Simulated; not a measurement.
**AlN (P6_3mc): Rb_Al, q = −1**

Wanted: the geometry of Rb_Al at charge −1 in AlN (P6_3mc), and the states that it brings. We take a cell of 72 host atoms with 1 Al taken out and 1 Rb put in.

Main program and level: unnamed code; plane-wave PAW DFT, r2SCAN; relaxation and single points of a defect supercell at fixed charge in a uniform background.

**1. Starting point**

The cell holds 72 atoms: 35 Al, 36 N and 1 Rb. Its edges and angles: a = 9.320 Å, b = 9.320 Å, c = 9.956 Å, α = 90.0°, β = 90.0°, γ = 120.0°. It derives from AlN (space group P6_3mc). Nearest the centre at fractional (0.444, 0.556, 0.500): Rb34 at 0.00 Å, N11 at 1.89 Å, N43 at 1.89 Å, N35 at 1.89 Å, N40 at 1.90 Å, Al9 at 3.07 Å, Al13 at 3.07 Å, Al41 at 3.07 Å. The cell carries charge −1.

Coordinates:

```xyz
72
Lattice="9.3196 0.0000 0.0000 -4.6598 8.0710 0.0000 0.0000 0.0000 9.9565" Properties=species:S:1:pos:R:3 pbc="T T T"
Al    1.5533    0.8968    2.4852
Al    0.0000    1.7936    4.9743
N     1.5533    0.8968    4.3848
N     0.0000    1.7936    1.8957
Al    1.5533    0.8968    7.4634
Al    0.0000    1.7936    9.9525
N     1.5533    0.8968    9.3631
N     0.0000    1.7936    6.8739
Al    0.0000    3.5871    2.4852
Al   -1.5533    4.4839    4.9743
N     0.0000    3.5871    4.3848
N    -1.5533    4.4839    1.8957
Al    0.0000    3.5871    7.4634
Al   -1.5533    4.4839    9.9525
N     0.0000    3.5871    9.3631
N    -1.5533    4.4839    6.8739
Al   -1.5533    6.2774    2.4852
Al   -3.1065    7.1742    4.9743
N    -1.5533    6.2774    4.3848
N    -3.1065    7.1742    1.8957
Al   -1.5533    6.2774    7.4634
Al   -3.1065    7.1742    9.9525
N    -1.5533    6.2774    9.3631
N    -3.1065    7.1742    6.8739
Al    4.6598    0.8968    2.4852
Al    3.1065    1.7936    4.9743
N     4.6598    0.8968    4.3848
N     3.1065    1.7936    1.8957
Al    4.6598    0.8968    7.4634
Al    3.1065    1.7936    9.9525
N     4.6598    0.8968    9.3631
N     3.1065    1.7936    6.8739
Al    3.1065    3.5871    2.4852
Rb    1.5533    4.4839    4.9743
N     3.1065    3.5871    4.3848
N     1.5533    4.4839    1.8957
Al    3.1065    3.5871    7.4634
Al    1.5533    4.4839    9.9525
N     3.1065    3.5871    9.3631
N     1.5533    4.4839    6.8739
Al    1.5533    6.2774    2.4852
Al    0.0000    7.1742    4.9743
N     1.5533    6.2774    4.3848
N     0.0000    7.1742    1.8957
Al    1.5533    6.2774    7.4634
Al    0.0000    7.1742    9.9525
N     1.5533    6.2774    9.3631
N     0.0000    7.1742    6.8739
Al    7.7663    0.8968    2.4852
Al    6.2130    1.7936    4.9743
N     7.7663    0.8968    4.3848
N     6.2130    1.7936    1.8957
Al    7.7663    0.8968    7.4634
Al    6.2130    1.7936    9.9525
N     7.7663    0.8968    9.3631
N     6.2130    1.7936    6.8739
Al    6.2130    3.5871    2.4852
Al    4.6598    4.4839    4.9743
N     6.2130    3.5871    4.3848
N     4.6598    4.4839    1.8957
Al    6.2130    3.5871    7.4634
Al    4.6598    4.4839    9.9525
N     6.2130    3.5871    9.3631
N     4.6598    4.4839    6.8739
Al    4.6598    6.2774    2.4852
Al    3.1065    7.1742    4.9743
N     4.6598    6.2774    4.3848
N     3.1065    7.1742    1.8957
Al    4.6598    6.2774    7.4634
Al    3.1065    7.1742    9.9525
N     4.6598    6.2774    9.3631
N     3.1065    7.1742    6.8739
```

Screening for the image-charge correction: ε∞ = (4.49, 4.49, 4.72), ε0 = (8.15, 8.15, 9.65), computed on the host (DFPT, PBEsol, on the r2SCAN cell), and a cell off the functional's own equilibrium shifts the ionic part.

The cell's shortest repeat is 9.3 Å.

The run is spin-polarised, with the moment locked to 1 μB.

**2. Relaxation, r2SCAN**

Each atom starts 0.05 Å or so off its site in a random direction: a symmetric start keeps its symmetry, and would miss off-centre moves and Jahn–Teller distortions. Forces are taken at one point at (¼, ¼, ¼). The cell holds 1 electron more than the neutral one, with a uniform background that keeps it neutral on the whole. The electron count is odd, so at least one spin is unpaired; this run locks the moment at 1 μB.

The input, qm1_M1.relax/input.yaml:

```yaml
crystal:
  lattice:
    - [9.31956554, 9.0e-08, 0.0]
    - [-4.65978284, 8.07098046, 0.0]
    - [0.0, 0.0, 9.95647772]
  atoms:
    - { symbol: Al, position: [0.22222222, 0.11111111, 0.24960167] }
    - { symbol: Al, position: [0.11111111, 0.22222222, 0.49960167] }
    - { symbol: "N", position: [0.22222222, 0.11111111, 0.44039833] }
    - { symbol: "N", position: [0.11111111, 0.22222222, 0.19039833] }
    - { symbol: Al, position: [0.22222222, 0.11111111, 0.74960167] }
    - { symbol: Al, position: [0.11111111, 0.22222222, 0.99960167] }
    - { symbol: "N", position: [0.22222222, 0.11111111, 0.94039833] }
    - { symbol: "N", position: [0.11111111, 0.22222222, 0.69039833] }
    - { symbol: Al, position: [0.22222222, 0.44444444, 0.24960167] }
    - { symbol: Al, position: [0.11111111, 0.55555556, 0.49960167] }
    - { symbol: "N", position: [0.22222222, 0.44444444, 0.44039833] }
    - { symbol: "N", position: [0.11111111, 0.55555556, 0.19039833] }
    - { symbol: Al, position: [0.22222222, 0.44444444, 0.74960167] }
    - { symbol: Al, position: [0.11111111, 0.55555556, 0.99960167] }
    - { symbol: "N", position: [0.22222222, 0.44444444, 0.94039833] }
    - { symbol: "N", position: [0.11111111, 0.55555556, 0.69039833] }
    - { symbol: Al, position: [0.22222222, 0.77777778, 0.24960167] }
    - { symbol: Al, position: [0.11111111, 0.88888889, 0.49960167] }
    - { symbol: "N", position: [0.22222222, 0.77777778, 0.44039833] }
    - { symbol: "N", position: [0.11111111, 0.88888889, 0.19039833] }
    - { symbol: Al, position: [0.22222222, 0.77777778, 0.74960167] }
    - { symbol: Al, position: [0.11111111, 0.88888889, 0.99960167] }
    - { symbol: "N", position: [0.22222222, 0.77777778, 0.94039833] }
    - { symbol: "N", position: [0.11111111, 0.88888889, 0.69039833] }
    - { symbol: Al, position: [0.55555556, 0.11111111, 0.24960167] }
    - { symbol: Al, position: [0.44444444, 0.22222222, 0.49960167] }
    - { symbol: "N", position: [0.55555556, 0.11111111, 0.44039833] }
    - { symbol: "N", position: [0.44444444, 0.22222222, 0.19039833] }
    - { symbol: Al, position: [0.55555556, 0.11111111, 0.74960167] }
    - { symbol: Al, position: [0.44444444, 0.22222222, 0.99960167] }
    - { symbol: "N", position: [0.55555556, 0.11111111, 0.94039833] }
    - { symbol: "N", position: [0.44444444, 0.22222222, 0.69039833] }
    - { symbol: Al, position: [0.55555556, 0.44444444, 0.24960167] }
    - { symbol: Rb, position: [0.44444444, 0.55555556, 0.49960167] }
    - { symbol: "N", position: [0.55555556, 0.44444444, 0.44039833] }
    - { symbol: "N", position: [0.44444444, 0.55555556, 0.19039833] }
    - { symbol: Al, position: [0.55555556, 0.44444444, 0.74960167] }
    - { symbol: Al, position: [0.44444444, 0.55555556, 0.99960167] }
    - { symbol: "N", position: [0.55555556, 0.44444444, 0.94039833] }
    - { symbol: "N", position: [0.44444444, 0.55555556, 0.69039833] }
    - { symbol: Al, position: [0.55555556, 0.77777778, 0.24960167] }
    - { symbol: Al, position: [0.44444444, 0.88888889, 0.49960167] }
    - { symbol: "N", position: [0.55555556, 0.77777778, 0.44039833] }
    - { symbol: "N", position: [0.44444444, 0.88888889, 0.19039833] }
    - { symbol: Al, position: [0.55555556, 0.77777778, 0.74960167] }
    - { symbol: Al, position: [0.44444444, 0.88888889, 0.99960167] }
    - { symbol: "N", position: [0.55555556, 0.77777778, 0.94039833] }
    - { symbol: "N", position: [0.44444444, 0.88888889, 0.69039833] }
    - { symbol: Al, position: [0.88888889, 0.11111111, 0.24960167] }
    - { symbol: Al, position: [0.77777778, 0.22222222, 0.49960167] }
    - { symbol: "N", position: [0.88888889, 0.11111111, 0.44039833] }
    - { symbol: "N", position: [0.77777778, 0.22222222, 0.19039833] }
    - { symbol: Al, position: [0.88888889, 0.11111111, 0.74960167] }
    - { symbol: Al, position: [0.77777778, 0.22222222, 0.99960167] }
    - { symbol: "N", position: [0.88888889, 0.11111111, 0.94039833] }
    - { symbol: "N", position: [0.77777778, 0.22222222, 0.69039833] }
    - { symbol: Al, position: [0.88888889, 0.44444444, 0.24960167] }
    - { symbol: Al, position: [0.77777778, 0.55555556, 0.49960167] }
    - { symbol: "N", position: [0.88888889, 0.44444444, 0.44039833] }
    - { symbol: "N", position: [0.77777778, 0.55555556, 0.19039833] }
    - { symbol: Al, position: [0.88888889, 0.44444444, 0.74960167] }
    - { symbol: Al, position: [0.77777778, 0.55555556, 0.99960167] }
    - { symbol: "N", position: [0.88888889, 0.44444444, 0.94039833] }
    - { symbol: "N", position: [0.77777778, 0.55555556, 0.69039833] }
    - { symbol: Al, position: [0.88888889, 0.77777778, 0.24960167] }
    - { symbol: Al, position: [0.77777778, 0.88888889, 0.49960167] }
    - { symbol: "N", position: [0.88888889, 0.77777778, 0.44039833] }
    - { symbol: "N", position: [0.77777778, 0.88888889, 0.19039833] }
    - { symbol: Al, position: [0.88888889, 0.77777778, 0.74960167] }
    - { symbol: Al, position: [0.77777778, 0.88888889, 0.99960167] }
    - { symbol: "N", position: [0.88888889, 0.77777778, 0.94039833] }
    - { symbol: "N", position: [0.77777778, 0.88888889, 0.69039833] }
  host:
    repeats: [3, 3, 2]
    atoms:
      - { symbol: Al, position: [0.66666667, 0.33333333, 0.49920333] }
      - { symbol: Al, position: [0.33333333, 0.66666667, 0.99920333] }
      - { symbol: "N", position: [0.66666667, 0.33333333, 0.88079667] }
      - { symbol: "N", position: [0.33333333, 0.66666667, 0.38079667] }
total_charge: -1
basis:
  ecutwfc: 500
  xc_grid: 2
hamiltonian:
  xc: r2scan
  pseudopotentials: { kind: paw, paw: { folder: soft_1 } }
kpoints:
  mp_grid: { grid: [1, 1, 1], shift: [0.25, 0.25, 0.25] }
magnetization:
  spin_polarized: true
  initial_magnetization: 1
  spin_locking: { lock_magnetization: hard }
scf:
  occupations: { method: fixed }
  max_iter: 60
output:
  forces: true
  charged_corrections:
    epsilon: [4.49, 4.49, 4.72]
    static_epsilon: [8.15, 8.15, 9.65]
    defect_position: [0.444444, 0.555556, 0.499602]
relax:
  f_tol: 0.02
  max_steps: 80
  random_displacement: { amplitude: 0.05, seed: 5222 }
checkpoint:
  write: "../qm1_M1.relax.run"
  compress: false
  write_wavefunctions: true
  write_every: 100000
```

Launch:

```sh
$ dft run input.yaml --threads 4 --pin off --max-ram 15073MiB --backend cpu --events-out ev --progress --plain --runs-dir out
```

Numbers of over 12 decimals in the logs are rounded to 6 here.

The program printed:

```text
[... repeated set-up lines and file paths are left out, and long positions are rounded to six places ...]
Warning: This run holds its total moment fixed (magnetization.spin_locking.lock_magnetization: hard) and mixes its density by anderson or broyden (scf.mixing.algorithm, typed or taken by auto). [...]
Engine: dft, aarch64-unknown-linux-gnu
Pseudopotentials: kind: paw
Pseudopotential: Al, paw, valence charge 3, recommended cutoff 500 eV (meta_gga), soft_1/Al.paw
Pseudopotential: N, paw, valence charge 5, recommended cutoff 500 eV (meta_gga), soft_1/N.paw
Pseudopotential: Rb, paw, valence charge 9, recommended cutoff 500 eV (meta_gga), soft_1/Rb.paw
Functional definition: r2SCAN
  parameter k0 = 0.174
  parameter k1 = 0.065
  parameter a1 = 4.9479
  exchange = r2scan_x(k0 = k0, k1 = k1, a1 = a1)
  correlation = r2scan_c
Crystal: 72 atoms, lattice volume = 748.907 Å³
Basis set: ecut = 500 eV, 18913 PW (Γ), exchange–correlation on 144×144×150 points (8 copies of the dense FFT grid, shifted against one another)
Bands: 220, of which v1, the nominal top of the filled ones, is band 148 counted from 1 (147 counted from 0)
Symmetry: 1 space group operations
k-points: 1
Non-local potential: Al, projectors of the file, l = 0: 2, l = 1: 2, l = 2: 1
Non-local potential: N, projectors of the file, l = 0: 2, l = 1: 2, l = 2: 1
Non-local potential: Rb, projectors of the file, l = 0: 3, l = 1: 2, l = 2: 2
PAW form: soft (Blöchl's): semilocal exchange-correlation on the pseudo side does not see the compensation charge
PAW frozen core: Al, regenerated for the run's functional (the file was generated under x = pbe(κ = 0.804, μ = 0.219515), c = pbe(β = 0.066725))
PAW frozen core: N, regenerated for the run's functional (the file was generated under x = pbe(κ = 0.804, μ = 0.219515), c = pbe(β = 0.066725))
PAW frozen core: Rb, regenerated for the run's functional (the file was generated under x = pbe(κ = 0.804, μ = 0.219515), c = pbe(β = 0.066725))
PAW one-centre angular grid: Al, 302 points (default); XC on 160 Gauss nodes
PAW one-centre angular grid: N, 302 points (default); XC on 160 Gauss nodes
PAW one-centre angular grid: Rb, 302 points (default); XC on 160 Gauss nodes
Initial density: superposition of atomic densities (chi_scale 0.1, normalization cell, long waves kept (reshape's long-wave potential 0.22 eV rms))
Starting moments: Σ|m| = 1 μB on 72 of 72 sites
Initial wavefunctions: pseudopotential atomic-orbital guess
Functional: x = r2scan, c = r2scan; τ floored in thin density (d = 2e-4 eV/Å³)
SCF iter   1: F=—  HF=-36170.171966 eV  |F-HF|=—  |Δ(HF+E_count)|=         —  Δρ=6.69e-2 (↑6.69e-2 ↓6.57e-2)  dr2=1.72e2  dr2_τ=4.89e0  dr2_m=2.70e-1  M=1.000 μB ∫|m|=1.009 μB  β_m=1.20  ethr=3.10e-3  ⟨swp⟩=5.0  Hψ=1514  notcnv=0  defer=138
preconditioner: auto → Resta (q_TF=auto, 2.336 Å⁻¹)  ε∞=3.3  [insulator: Δε(μ)=0.093 eV  Ē_g=15.179 eV  n_scr=162 (ndim 8)  ℏωp=23.2 eV  f_vac=0.000  ε∞_Penn≈3.3]
spin=Collinear: Resta preconditioning applied to the charge; magnetization (m = ρ↑ − ρ↓) channel mixes plain (no charge-response kernel on spin).
SCF iter   2: F=—  HF=-36137.080745 eV  |F-HF|=—  |Δ(HF+E_count)|=    3.31e1  Δρ=3.47e-2 (↑3.46e-2 ↓3.47e-2)  dr2=4.92e1  dr2_τ=3.62e-1  dr2_m=5.86e-3  M=1.000 μB ∫|m|=1.146 μB  β_m=1.20  ethr=3.10e-3  ⟨swp⟩=3.0  Hψ=769  notcnv=0  defer=138  κ⁻¹=1.0e0(r=1)
SCF iter   3: F=—  HF=-36131.680248 eV  |F-HF|=—  |Δ(HF+E_count)|=    5.40e0  Δρ=1.78e-2 (↑1.76e-2 ↓1.78e-2)  dr2=6.10e0  dr2_τ=6.57e-2  dr2_m=2.43e-2  M=1.000 μB ∫|m|=1.190 μB  β_m=1.20  ethr=3.10e-3  ⟨swp⟩=3.0  Hψ=768  notcnv=0  defer=136  κ⁻¹=6.6e-2(r=2)
SCF iter   4: F=—  HF=-36132.242532 eV  |F-HF|=—  |Δ(HF+E_count)|=   5.62e-1  Δρ=1.30e-2 (↑1.18e-2 ↓1.30e-2)  dr2=2.53e0  dr2_τ=3.33e-2  dr2_m=3.99e-2  M=1.000 μB ∫|m|=1.176 μB  β_m=1.20  ethr=2.07e-3  ⟨swp⟩=2.0  Hψ=462  notcnv=0  defer=139  κ⁻¹=7.9e-3(r=3)
SCF iter   5: F=—  HF=-36132.299485 eV  |F-HF|=—  |Δ(HF+E_count)|=   5.70e-2  Δρ=5.04e-3 (↑5.04e-3 ↓4.85e-3)  dr2=4.45e-1  dr2_τ=7.86e-3  dr2_m=1.57e-2  M=1.000 μB ∫|m|=1.195 μB  β_m=1.20  ethr=8.59e-4  ⟨swp⟩=3.0  Hψ=609  notcnv=0  defer=140  κ⁻¹=2.8e-3(r=4)
SCF iter   6: F=—  HF=-36132.352693 eV  |F-HF|=—  |Δ(HF+E_count)|=   5.32e-2  Δρ=2.93e-3 (↑2.65e-3 ↓2.93e-3)  dr2=1.59e-1  dr2_τ=1.59e-3  dr2_m=4.42e-3  M=1.000 μB ∫|m|=1.168 μB  β_m=1.20  ethr=1.51e-4  ⟨swp⟩=2.5  Hψ=680  notcnv=0  defer=141  κ⁻¹=8.8e-4(r=5)
SCF iter   7: F=—  HF=-36132.361485 eV  |F-HF|=—  |Δ(HF+E_count)|=   8.79e-3  Δρ=1.52e-3 (↑1.35e-3 ↓1.52e-3)  dr2=3.27e-2  dr2_τ=6.40e-4  dr2_m=4.02e-3  M=1.000 μB ∫|m|=1.163 μB  β_m=1.20  ethr=5.38e-5  ⟨swp⟩=3.0  Hψ=684  notcnv=0  defer=141  κ⁻¹=4.4e-4(r=6)
SCF iter   8: F=—  HF=-36132.381281 eV  |F-HF|=—  |Δ(HF+E_count)|=   1.98e-2  Δρ=2.81e-3 (↑7.16e-4 ↓2.81e-3)  dr2=6.75e-2  dr2_τ=1.41e-3  dr2_m=1.34e-2  M=1.000 μB ∫|m|=1.173 μB  β_m=1.20  ethr=1.11e-5  ⟨swp⟩=2.5  Hψ=605  notcnv=0  defer=141  κ⁻¹=1.1e-4(r=7)
SCF iter   9: F=—  HF=-36132.383497 eV  |F-HF|=—  |Δ(HF+E_count)|=   2.22e-3  Δρ=2.56e-3 (↑6.55e-4 ↓2.56e-3)  dr2=5.83e-2  dr2_τ=1.11e-3  dr2_m=1.07e-2  M=1.000 μB ∫|m|=1.171 μB  β_m=1.20  ethr=1.11e-5  ⟨swp⟩=2.0  Hψ=563  notcnv=0  defer=141  κ⁻¹=4.0e-6(r=8)
[...]
relax step  10: F+E_penalty+E_count = -36144.58377120 eV  Δ(F+E_penalty+E_count) = -1.894e-4 eV  max|allowed force component| = 6.835e-3 eV/Å  Δτ_max = 0.0027 Å  (8 SCF iters, accepted)
NSCF: frozen V_eff on 1 k-points
the band table was solved once a step of the walk had ended and its energy, with any forces and stress, was formed, with the checks that follow a solve (2428 applications of the Hamiltonian). They found nothing against the state; [...]
iter 1 solved again at ethr=5.13e-12 eV; its pass at ethr=3.10e-3 eV (dr2=1.51e-8 eV) is discarded
SCF iter   1: F=—  HF=-36144.583771 eV  |F-HF|=—  |Δ(HF+E_count)|=         —  Δρ=8.17e-7 (↑7.10e-7 ↓8.17e-7)  dr2=1.52e-8  dr2_τ=1.76e-10  dr2_m=2.85e-10  M=1.000 μB ∫|m|=1.147 μB  β_m=1.20  ethr=5.13e-12  ⟨swp⟩=1.0  Hψ=1220  notcnv=0
SCF iter   2: F=-36144.583771 eV  HF=-36144.583771 eV  |F-HF|=7.57e-10  |Δ(HF+E_count)|=   1.01e-9  Δρ=5.16e-7 (↑5.06e-7 ↓5.16e-7)  dr2=7.20e-9  dr2_τ=5.71e-11  dr2_m=9.65e-12  M=1.000 μB ∫|m|=1.147 μB  ethr=5.13e-12  ⟨swp⟩=2.5  Hψ=744  notcnv=0
SCF 11 converged in 2 iterations: F = -36144.583771 eV  dr2 = 7.20e-9
NSCF: frozen V_eff on 1 k-points
the band table was solved once a step of the walk had ended and its energy, with any forces and stress, was formed, with the checks that follow a solve (1563 applications of the Hamiltonian). They found nothing against the state; [...]
SCF converged after 2 iterations
Stability not checked: this state was not tested for a lower state beside it, because the mixer in use, unlike msr1, does not test its closes by its own steps (another_mixer; see scf.mixing.algorithm and scf.lower_state_search)
Magnetization: 1.0000 μB (148.0000 up, 147.0000 down)
Absolute magnetization: 1.1494 μB (∫|ρ↑−ρ↓|, with the PAW one-centre terms)
Spin contamination: 0.0064 ħ² per cell (⟨S²⟩ above its minimum at these occupations)
Per-site moments (μB) at R_I (Å): [(1.3366382406686456e-5, 0.770844), (0.00105123, 0.739630), (0.000527086, 0.775776), [... 69 left out ...]
Free energy (F): -36144.583771 eV
Harris-Foulkes:  -36144.583771 eV  (|F-HF|=7.57e-10)
Internal energy: -36144.583771 eV  (E = F + TS)
E sigma→0 (E₀):  -36144.583771 eV
Fermi energy:    8.373783 (↑ 8.284216, ↓ 8.373783) eV
--- Per-component energies (eV) ---
  E_band       = 425.292313
  E_kinetic    = 5880.362606
  E_local      = -7942.199901  (includes V_loc(G=0)·N_el)
  E_nonlocal   = 1759.040898
  E_hartree    = 2901.765925
  E_xc         = -3567.871466
  E_vxc        = -4379.133777  (∫ρ·V_xc dr)
  E_paw        = -23948.614059  (= ΣΔE_a)
  E_vpaw       = -929.577590  (= ΣTr[D̂ρ^β])
  E_aug_tail   = 0.000325  (compensation charges beyond the density's cutoff)
  E_vtau       = 233.267752  (kinetic-family band-sum trace: ∫τ·v_τ [+ j·A + Jᵃ·Aᵃ] dr)
  E_ewald      = -11223.753054
  E_core_change = -3.315044  (= ΣΔE_core)
  E_smearing   = -0.000000  (= −TS)
  E_closure    = -0.000000  (closes the sum)
  E_deformation_potential = -17.553696  (in the stress; not in F)
  Σ components = -36144.583771   (vs F -36144.583771, Δ=0.00e0)
--- Forces (eV/Å), atoms counted from 1 ---
  atom   1  Al    -0.00005974     0.00192980     0.00261943
  atom   2  Al    -0.00239582    -0.00045045    -0.00219815
  [... 6 atoms left out ...]
  atom   9  Al    -0.00600460    -0.00290190     0.00407074
  [... 1 atom left out ...]
  atom  11  N     -0.00134427     0.00006412    -0.00437898
  [... 1 atom left out ...]
  atom  13  Al     0.00164565     0.00152999    -0.00322483
  [... 20 atoms left out ...]
  atom  34  Rb     0.00409661     0.00049385     0.00299307
  atom  35  N      0.00284199    -0.00218100    -0.00469795
  [... 1 atom left out ...]
  atom  37  Al    -0.00186938     0.00112896    -0.00090897
  [... 2 atoms left out ...]
  atom  40  N     -0.00100915     0.00141092    -0.00057287
  atom  41  Al    -0.00041721     0.00693101     0.00323185
  [... 1 atom left out ...]
  atom  43  N     -0.00368062     0.00113327     0.00265332
  [... 1 atom left out ...]
  atom  45  Al    -0.00094504    -0.00291327    -0.00466221
  [... 27 atoms left out ...]
  max |Σ_I F_I| component: 1.95e-2 eV/Å
--- Charged-cell corrections in eV (Makov–Payne, q = -1.000 e, ε = [8.150, 8.150, 9.650]) ---
  F (periodic)     = -36144.583771  (uncorrected; the corrections below are reported, never added to it)
  E_corr1          = +0.262777  (monopole, q²α_M/2ε̄L, of the cell on which ε is isotropic)
  F Makov-Payne    = -36144.320994  (F + E_corr1; no measured alignment; for a localised charge, not one spread in a band: unchecked)
  no potential alignment in this run, which stands beside a crystal: run the host's input off dft write-host-input, and read the two finished runs by dft place-levels (neither reads a slab, a wire or a sheet, whose cell leaves a vacuum)
--- Band table (eV) ---
  k-point 0 ↑: bands = ["-18.0334", "-8.7178", "-8.4471", "-8.3484", [... 212 left out ...] "18.2218", "18.3442", "18.4830", "18.6174"]
  k-point 0 ↓: bands = ["-17.9534", "-8.6651", "-8.3687", "-8.3166", [... 212 left out ...] "18.2334", "18.3511", "18.5017", "18.6358"]
--- Relaxed structure (10 steps of the walk, 9 accepted, 0 SCFs on fresh bases) ---
  F+E_penalty+E_count = -36144.58377120 eV   max|allowed force component| = 6.835e-3 eV/Å
  atoms:
    - { symbol: Al, position: [0.221967, 0.109651, 0.249653] }
    - { symbol: Al, position: [0.111075, 0.223621, 0.496498] }
    [... 6 atoms left out ...]
    - { symbol: Al, position: [0.219826, 0.442254, 0.243446] }
    [... 1 atom left out ...]
    - { symbol: N, position: [0.183693, 0.423949, 0.423039] }
    [... 1 atom left out ...]
    - { symbol: Al, position: [0.216480, 0.439830, 0.762278] }
    [... 20 atoms left out ...]
    - { symbol: Rb, position: [0.460851, 0.578479, 0.515701] }
    - { symbol: N, position: [0.575218, 0.420206, 0.422328] }
    [... 1 atom left out ...]
    - { symbol: Al, position: [0.557342, 0.439433, 0.762729] }
    [... 2 atoms left out ...]
    - { symbol: N, position: [0.444092, 0.553475, 0.762191] }
    - { symbol: Al, position: [0.557786, 0.781832, 0.231158] }
    [... 1 atom left out ...]
    - { symbol: N, position: [0.585338, 0.838728, 0.415851] }
    [... 1 atom left out ...]
    - { symbol: Al, position: [0.557643, 0.781545, 0.765265] }
    [... 27 atoms left out ...]
```

Elapsed: 5.9 min, on 4 threads of Arm Neoverse V1, shared host; peak memory 2.7 GiB; 23 min of CPU time.

(Part 1 of 2 ends here.)

[Logs are printed without paths, hosts, clocks, repeated set-up lines and the standing remarks that a program may print on its own settings, such as how far it seeks lower states.]

[Hosts, paths, dates, database ids (printed as entryN), source tags and the programs' standing remarks are cut or masked in the printed files.]

[A defect's name tells the site on which it was built; relaxed atoms can leave that site.]

[For some hosts the program warned that the k-mesh of the response run may be too coarse for force constants and the static dielectric constant; such warnings are not shown here.]
